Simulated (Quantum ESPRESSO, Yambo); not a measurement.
Two runs on RbBr (Fm-3m).

The database entry behind the starting cell differs from later determinations by our own check (about 0.5 % short), so it need not match the best structure at ambient conditions.

```
Rb Br
1.0
     0.00000    3.42700    3.42700
     3.42700    0.00000    3.42700
     3.42700    3.42700    0.00000
Rb Br
1 1
Direct
  0.00000 0.00000 0.00000
  0.50000 0.50000 0.50000
```

The cell and positions come from the Crystallography Open Database and are kept as given unless a step says otherwise.

The first (Yambo, G0W0 on PBE, norm-conserving files, 4×4×4 mesh, 149 bands, screening to 156.5 eV, Godby-Needs plasmon pole) moved the gap on the mesh from 4.36 eV to 7.53 eV.

What gap does the second give (Yambo, one-shot COHSEX on PBE, norm-conserving files, 4×4×4 mesh, 149 bands, screening to 156.5 eV, static)?

8.82 eV, that is +1.29 eV from the first. The static limit lacks the factor Z and usually overshoots.

In the one-shot COHSEX run levels were corrected at 1 k point alone, so a gap called «on the mesh» is the least over those, and an edge elsewhere would be missed.

The many-body steps are scalar-relativistic: spin-orbit coupling is not in them.

Wall times in the study that this comes from, which may hold more runs than are used here (PBE, RbBr, 2 atoms, cutoff 76 Ry), all on 4 MPI ranks of Arm Neoverse N1, shared host:

| program | run | k-mesh | bands | wall time |
| --- | --- | --- | --- | --- |
| Quantum ESPRESSO's pw.x | SCF | 6×6×6 | – | 24 s |
| Quantum ESPRESSO's pw.x | states at fixed density | 4×4×4 | 348 | 1.7 min |

Each time is that of one step. Some steps read the files of earlier runs, which need not all be listed here.

[Paths, hosts, dates, memory and timing lines, banners, echoed tables and standing remarks are left out of the program output.]

[Logs are printed without paths, hosts, clocks, repeated set-up lines and the standing remarks that a program may print on its own settings, such as how far it seeks lower states.]

[Runs of the session that timed out or met a known fault of the program may be left out.]

[Hosts, paths, dates, database ids (printed as entryN), source tags and the programs' standing remarks are cut or masked in the printed files.]

[This study's Quantum ESPRESSO runs used version 7.5.]
